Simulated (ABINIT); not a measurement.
# A GW chain in ABINIT: TlBr (Pm-3m), part 3 of 3

How does a plane-wave GW calculation on TlBr (Pm-3m) run from the first input to the gap?

ABINIT 10.8.3; PBE and many-body steps on it, plane waves. Known limits of the many-body steps: not at the basis limit; screening head approximate; coarse k mesh.

So far. Step 4 (Empty states on the mesh, 4×4×4 mesh, 310 bands): On this mesh the gap is 1.240 eV. Step 5 (Screening, 4×4×4 mesh, 282 bands, screening to 149.7 eV): Local fields lower ε∞ by 13 %. On a Γ-centred mesh this coarse the value itself is usually too large, while a short band sum pulls it down.

### Step 6. Self-energy, 4×4×4 mesh, 282 bands, screening to 149.7 eV

The self-energy is evaluated for the states that the input lists, and the levels follow from it, in one-shot runs by the linearised quasiparticle equation.

This step: G0W0 on PBE with spin-orbit coupling, plane waves, norm-conserving pseudopotentials.

Contents of run.abi:

```
acell 3*1.0 Angstrom
rprim 
  3.980000000000 0.000000000000 0.000000000000
  0.000000000000 3.980000000000 0.000000000000
  0.000000000000 0.000000000000 3.980000000000
ntypat 2
znucl 81 35
natom 2
typat 1 2
xred 
  0.000000000000 0.000000000000 0.000000000000
  0.500000000000 0.500000000000 0.500000000000
pp_dirpath "pseudos"
pseudos "Tl.upf, Br.upf"
ecut 34
nspinor 2
ngkpt 4 4 4
nshiftk 1
shiftk 0 0 0
kptopt 1
chksymbreak 0
istwfk *1
occopt 1
irdwfk 1
optdriver 4
nband 282
gwcalctyp 0
ecutsigx 34
symsigma 0
nkptgw 3
kptgw 
  0.5000000000 0.0000000000 0.0000000000
  0.5000000000 0.5000000000 0.5000000000
  0.0000000000 0.0000000000 0.0000000000
bdgw 
  35 42
  35 44
  35 44
ecuteps 5.5
irdscr 1
ppmodel 1
indata_prefix "in"
outdata_prefix "out"
tmpdata_prefix "tmp"
```

Command:

```sh
$ OMP_NUM_THREADS=1 mpirun -n 8 abinit run.abi > log
```

Numbers of over 12 decimals in the logs are rounded to 6 here.

Output:

```text
.Version 10.8.3 of ABINIT. v10.8.2 released Aug 2026.

 Symmetries : space group Pm -3 m (#221); Bravais cP (primitive cubic)
[... echo of the input left out ...]
== DATASET  1 ==================================================================
-   mpi_nproc: 8, omp_nthreads: 1 (-1 if OMP is not activated)

--- !DatasetInfo
iteration_state: {dtset: 1, }
dimensions: {natom: 2, nkpt: 10, mband: 282, nsppol: 1, nspinor: 2, nspden: 1, mpw: 4068, }
cutoff_energies: {ecut:  34.0, pawecutdg:  -1.0, }
electrons: {nelect:   3.80000000E+01, charge:   0.00000000E+00, occopt:   1.00000000E+00, tsmear:   1.00000000E-02, }

 SIGMA: Calculation of the GW corrections

 Based on a program developped by R.W. Godby, V. Olevano, G. Onida, and L. Reining.
 Incorporated in ABINIT by V. Olevano, G.-M. Rignanese, and M. Torrent.
.Using double precision arithmetic ; gwpc =  8

[... cell and pseudopotentials left out ...]
--------------------------------------------------------------------------------

 ==== K-mesh for the wavefunctions ====
 Number of points in the irreducible wedge :    10
[... list of points left out ...]
 Together with 48 symmetry operations and time-reversal symmetry
 yields    64 points in the full Brillouin Zone.

 ==== Q-mesh for screening function ====
 Number of points in the irreducible wedge :    10
[... list of points left out ...]
 Together with 48 symmetry operations and time-reversal symmetry
 yields    64 points in the full Brillouin Zone.

 vcoul_init : cutoff-mode = AUXILIARY_FUNCTION
 q-points for optical limit:   1
     1)      0.000010    0.000020    0.000030
 setmesh: FFT mesh size selected  =    40x   40x   40
          total number of points  =        64000

 Number of electrons calculated from density =   38.0000; Expected =   38.0000
 average of density, n =  0.089318
 r_s =    1.3878
 omega_plasma =   28.8287 [eV]

 === KS Band Gaps ===
  >>>> For spin  1
   Minimum direct gap =   1.6427 [eV], located at k-point      :   0.5000  0.0000  0.0000
   Fundamental gap    =   1.2399 [eV], Top of valence bands at :   0.5000  0.0000  0.0000
                                       Bottom of conduction at :   0.5000  0.5000  0.5000
 SIGMA fundamental parameters:
 PLASMON POLE MODEL  1
 number of plane-waves for SigmaX                 3959
 number of plane-waves for SigmaC and W            251
 number of plane-waves for wavefunctions          3959
 number of bands                                   282
 number of independent spin polarizations            1
 number of spinorial components                      2
 number of k-points in IBZ                          10
 number of q-points in IBZ                          10
 number of symmetry operations                      48
 number of k-points in BZ                           64
 number of q-points in BZ                           64
 number of frequencies for dSigma/dE                 9
 frequency step for dSigma/dE [eV]                0.25
 number of omega for Sigma on real axis              0
 max omega for Sigma on real axis  [eV]           0.00
 zcut for avoiding poles [eV]                     0.10

 EPSILON^-1 parameters (SCR file):
 dimension of the eps^-1 matrix on file            251
 dimension of the eps^-1 matrix used               251
 number of plane-waves for wavefunctions          3959
 number of bands                                   282
 number of q-points in IBZ                          10
 number of frequencies                               2
 number of real frequencies                          1
 number of imag frequencies                          1

 matrix elements of self-energy operator (all in [eV])

 Perturbative Calculation

--- !SelfEnergy_ee
iteration_state: {dtset: 1, }
kpoint     : [   0.500,    0.000,    0.000, ]
spin       : 1
KS_gap     :    1.643
QP_gap     :    3.210
Delta_QP_KS:    1.568
data: !SigmaeeData |
     Band     E0 <VxcDFT>   SigX SigC(E0)      Z dSigC/dE  Sig(E)    E-E0       E
       35   3.191 -14.710 -19.639   2.743   0.794  -0.259 -16.445  -1.736   1.455
       36   3.191 -14.710 -19.639   2.743   0.794  -0.259 -16.445  -1.736   1.455
       37   3.872 -14.892 -18.320   1.662   0.805  -0.242 -16.314  -1.422   2.450
       38   3.872 -14.892 -18.320   1.662   0.805  -0.242 -16.314  -1.422   2.450
       39   5.515  -9.645  -6.358  -3.111   0.829  -0.206  -9.500   0.146   5.660
       40   5.515  -9.645  -6.358  -3.111   0.829  -0.206  -9.500   0.146   5.660
       41   9.007 -10.266  -5.795  -3.786   0.822  -0.216  -9.702   0.564   9.571
       42   9.007 -10.266  -5.795  -3.786   0.822  -0.216  -9.702   0.564   9.571

--- !SelfEnergy_ee
iteration_state: {dtset: 1, }
kpoint     : [   0.500,    0.500,    0.500, ]
spin       : 1
KS_gap     :    3.087
QP_gap     :    5.109
Delta_QP_KS:    2.022
data: !SigmaeeData |
     Band     E0 <VxcDFT>   SigX SigC(E0)      Z dSigC/dE  Sig(E)    E-E0       E
       35   2.024 -13.643 -18.706   2.901   0.793  -0.261 -15.358  -1.714   0.310
       36   2.024 -13.643 -18.672   2.879   0.793  -0.261 -15.349  -1.705   0.319
[...]
--- !SelfEnergy_ee
iteration_state: {dtset: 1, }
kpoint     : [   0.000,    0.000,    0.000, ]
spin       : 1
KS_gap     :    6.813
QP_gap     :    9.210
Delta_QP_KS:    2.397
data: !SigmaeeData |
     Band     E0 <VxcDFT>   SigX SigC(E0)      Z dSigC/dE  Sig(E)    E-E0       E
[...]
40   9.503 -12.238  -7.574  -3.827   0.813  -0.230 -11.558   0.681  10.184
       41  10.860  -8.559  -4.224  -4.080   0.825  -0.211  -8.348   0.211  11.071
       42  10.860  -8.559  -4.224  -4.080   0.825  -0.211  -8.349   0.211  11.071
       43  10.860  -8.559  -4.224  -4.079   0.825  -0.211  -8.348   0.211  11.071
       44  10.860  -8.559  -4.224  -4.079   0.825  -0.211  -8.348   0.211  11.071

== END DATASET(S) ==============================================================
================================================================================

 -outvars: echo values of variables after computation  --------
           etotal      0.0000000000E+00
            nband         282
             nkpt          10
          spgroup         221
 [... the other variables as echoed above ...]

 Calculation completed.
```

Run time: 13 min. Hardware: 8 MPI ranks of Arm Neoverse N1, shared host; peak memory 3.2 GiB; 1.7 h of CPU time.

Numbers from this step:

* G0W0 gap on the points computed: 2.987 eV
* starting gap on the mesh: 1.240 eV
* k of the valence top: 0.5, 0, 0
* k of the conduction bottom: 0.5, 0.5, 0.5
* Z at the valence top: 0.805
* Z at the conduction bottom: 0.83
* least direct G0W0 gap on the computed points: 3.21 eV

The gap on the mesh goes from 1.24 eV to 2.99 eV, a correction of +1.75 eV.

Limits: finite bands, cutoff and mesh; screening head approximate; coarse k mesh. v1 is the top filled band, c1 the lowest empty one. The levels before and after the correction (eV, zero at the valence-band top of each column):

|  | conduction bottom | valence top |
| --- | --- | --- |
| Kohn-Sham | 1.24 | 0.00 |
| G0W0 | 2.99 | 0.00 |

|  | level | energy (eV) |
| --- | --- | --- |
| Kohn-Sham | (0.5 0 0) v3 | -0.681 |
| Kohn-Sham | (0.5 0 0) v2-v1 | 0.000 |
| Kohn-Sham | (0.5 0 0) c1-c2 | 1.642 |
| Kohn-Sham | (0.5 0 0) c3 | 5.135 |
| Kohn-Sham | (0.5 0.5 0.5) v3 | -1.848 |
| Kohn-Sham | (0.5 0.5 0.5) v2-v1 | -1.848 |
| Kohn-Sham | (0.5 0.5 0.5) c1-c2 | 1.240 |
| Kohn-Sham | (0.5 0.5 0.5) c3 | 2.431 |
| G0W0 | (0.5 0 0) v3 | -0.995 |
| G0W0 | (0.5 0 0) v2-v1 | 0.000 |
| G0W0 | (0.5 0 0) c1-c2 | 3.210 |
| G0W0 | (0.5 0 0) c3 | 7.121 |
| G0W0 | (0.5 0.5 0.5) v3 | -2.131 |
| G0W0 | (0.5 0.5 0.5) v2-v1 | -2.124 |
| G0W0 | (0.5 0.5 0.5) c1-c2 | 2.987 |
| G0W0 | (0.5 0.5 0.5) c3 | 3.979 |

### Step 7. Where the time went

Times are wall times on 8 MPI ranks of Arm Neoverse N1, shared host, good to a factor of about two.

| step | time | share | memory (GiB) |
| --- | --- | --- | --- |
| ground state | 65 s | 3 % | 0.63 |
| bands along the symmetry lines | 67 s | 3 % | 0.69 |
| empty states on the mesh | 8.2 min | 24 % | 0.98 |
| screening | 11 min | 31 % | 4.7 |
| self-energy | 13 min | 38 % | 3.2 |

### Step 8. Outcome

| Item | Value |
| --- | --- |
| PBE gap | 1.24 eV, indirect |
| G0W0 gap on the mesh | 2.99 eV |
| GW settings | 4×4×4 mesh, 282 bands, screening to 149.7 eV, Godby-Needs plasmon pole |
| known limits | not at the basis limit; screening head approximate; coarse k mesh |

G0W0 moves the gap on the mesh from 1.24 eV to 2.99 eV (+1.75 eV), with Z of 0.81 and 0.83 at the edges. Local fields lower the RPA ε∞ on this mesh from 8.04 to 6.99; a Γ-centred mesh this coarse tends to raise both, most where the direct gap is narrow, while a short band sum lowers them. Only 3 of the mesh's irreducible points were corrected, so a valley elsewhere could overtake. Bands and cutoff are finite, so the gap is not at the basis limit. The miss can reach some tenths of an eV and take either sign; the mesh is an error of its own. In the G0W0 run levels were corrected at 3 k points alone, so a gap called «on the mesh» is the least over those, and an edge elsewhere would be missed. The 4×4×4 mesh is coarse for this cell, which bears on the long-range parts of exchange and screening. The long-wavelength limit of the screening leaves out the non-local commutator, which shifts ε∞.

[Paths, hosts, dates, memory and timing lines, banners, echoed tables and standing remarks are left out of the program output.]

[Logs are printed without paths, hosts, clocks, repeated set-up lines and the standing remarks that a program may print on its own settings, such as how far it seeks lower states.]

[Runs of the session that timed out or met a known fault of the program may be left out.]

[Hosts, paths, dates, database ids (printed as entryN), source tags and the programs' standing remarks are cut or masked in the printed files.]

[G0W0 gaps are taken among the corrected bands and points alone; a level outside them can change the order at an edge.]

[Where the unnamed code stands beside ABINIT at settings called matched, ABINIT's density can come from a denser mesh and the files from another edition; pairs whose starting gaps differed by over 0.03 eV were left out, so agreement reads better than it is.]
